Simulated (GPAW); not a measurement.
Computed results, one entry a study.

```cif
data_lif
_symmetry_space_group_name_H-M 'P6_3mc'
_symmetry_Int_Tables_number 186
_cell_length_a 3.0609
_cell_length_b 3.0609
_cell_length_c 4.8073
_cell_angle_alpha 90.000
_cell_angle_beta 90.000
_cell_angle_gamma 120.000
_cell_volume 39.01
loop_
_atom_site_label
_atom_site_type_symbol
_atom_site_symmetry_multiplicity
_atom_site_Wyckoff_symbol
_atom_site_fract_x
_atom_site_fract_y
_atom_site_fract_z
_atom_site_occupancy
Li1 Li 2 b 0.33333 0.66667 0.38115 1
F1 F 2 b 0.33333 0.66667 0.99384 1
_calc_subject 'LiF (P6_3mc): one start, several treatments of the self-energy'
_calc_method 'DFT, LDA, plane waves, PAW (and 3 further levels or steps)'
_calc_program 'GPAW 26.7.0'
_calc_settings_of_one_run 'cutoff 600 eV, GPAW PAW setups 1.2.1 data release, 3×3×4 k-mesh, nbands 260'
_calc_cost '6 runs, 2.6 min in all on 4 MPI ranks of Arm Neoverse V1, shared host (the runs of this entry)'
_calc_notes 'The cell and positions are those that the Materials Project relaxed with its own functionals (PBE, PBE+U or r2SCAN), kept fixed. This is not the form that LiF usually takes at ambient conditions. Bands and cutoff are finite, so the gap is not at the basis limit. The miss can reach some tenths of an eV and take either sign; the mesh is an error of its own. The 3×3×4 mesh is coarse for this cell, which bears on the long-range parts of exchange and screening.'
_calc_g0w0_godby_needs_plasmon_pole '11.966 eV'
_calc_one_shot_hse06 '10.284 eV'
_calc_g0w0_extrapolated_in_the_cutoff '12.282 eV'
_calc_one_shot_pbe0 '11.075 eV'
_calc_g0w0_full_frequency_hilbert_transform '11.989 eV'
_calc_known_limits 'not at the basis limit; coarse k mesh'
```

[Paths, hosts, dates, memory and timing lines, banners, echoed tables and standing remarks are left out of the program output.]

[Logs are printed without paths, hosts, clocks, repeated set-up lines and the standing remarks that a program may print on its own settings, such as how far it seeks lower states.]

[Runs of the session that timed out or met a known fault of the program may be left out.]

[Hosts, paths, dates, database ids (printed as entryN), source tags and the programs' standing remarks are cut or masked in the printed files.]
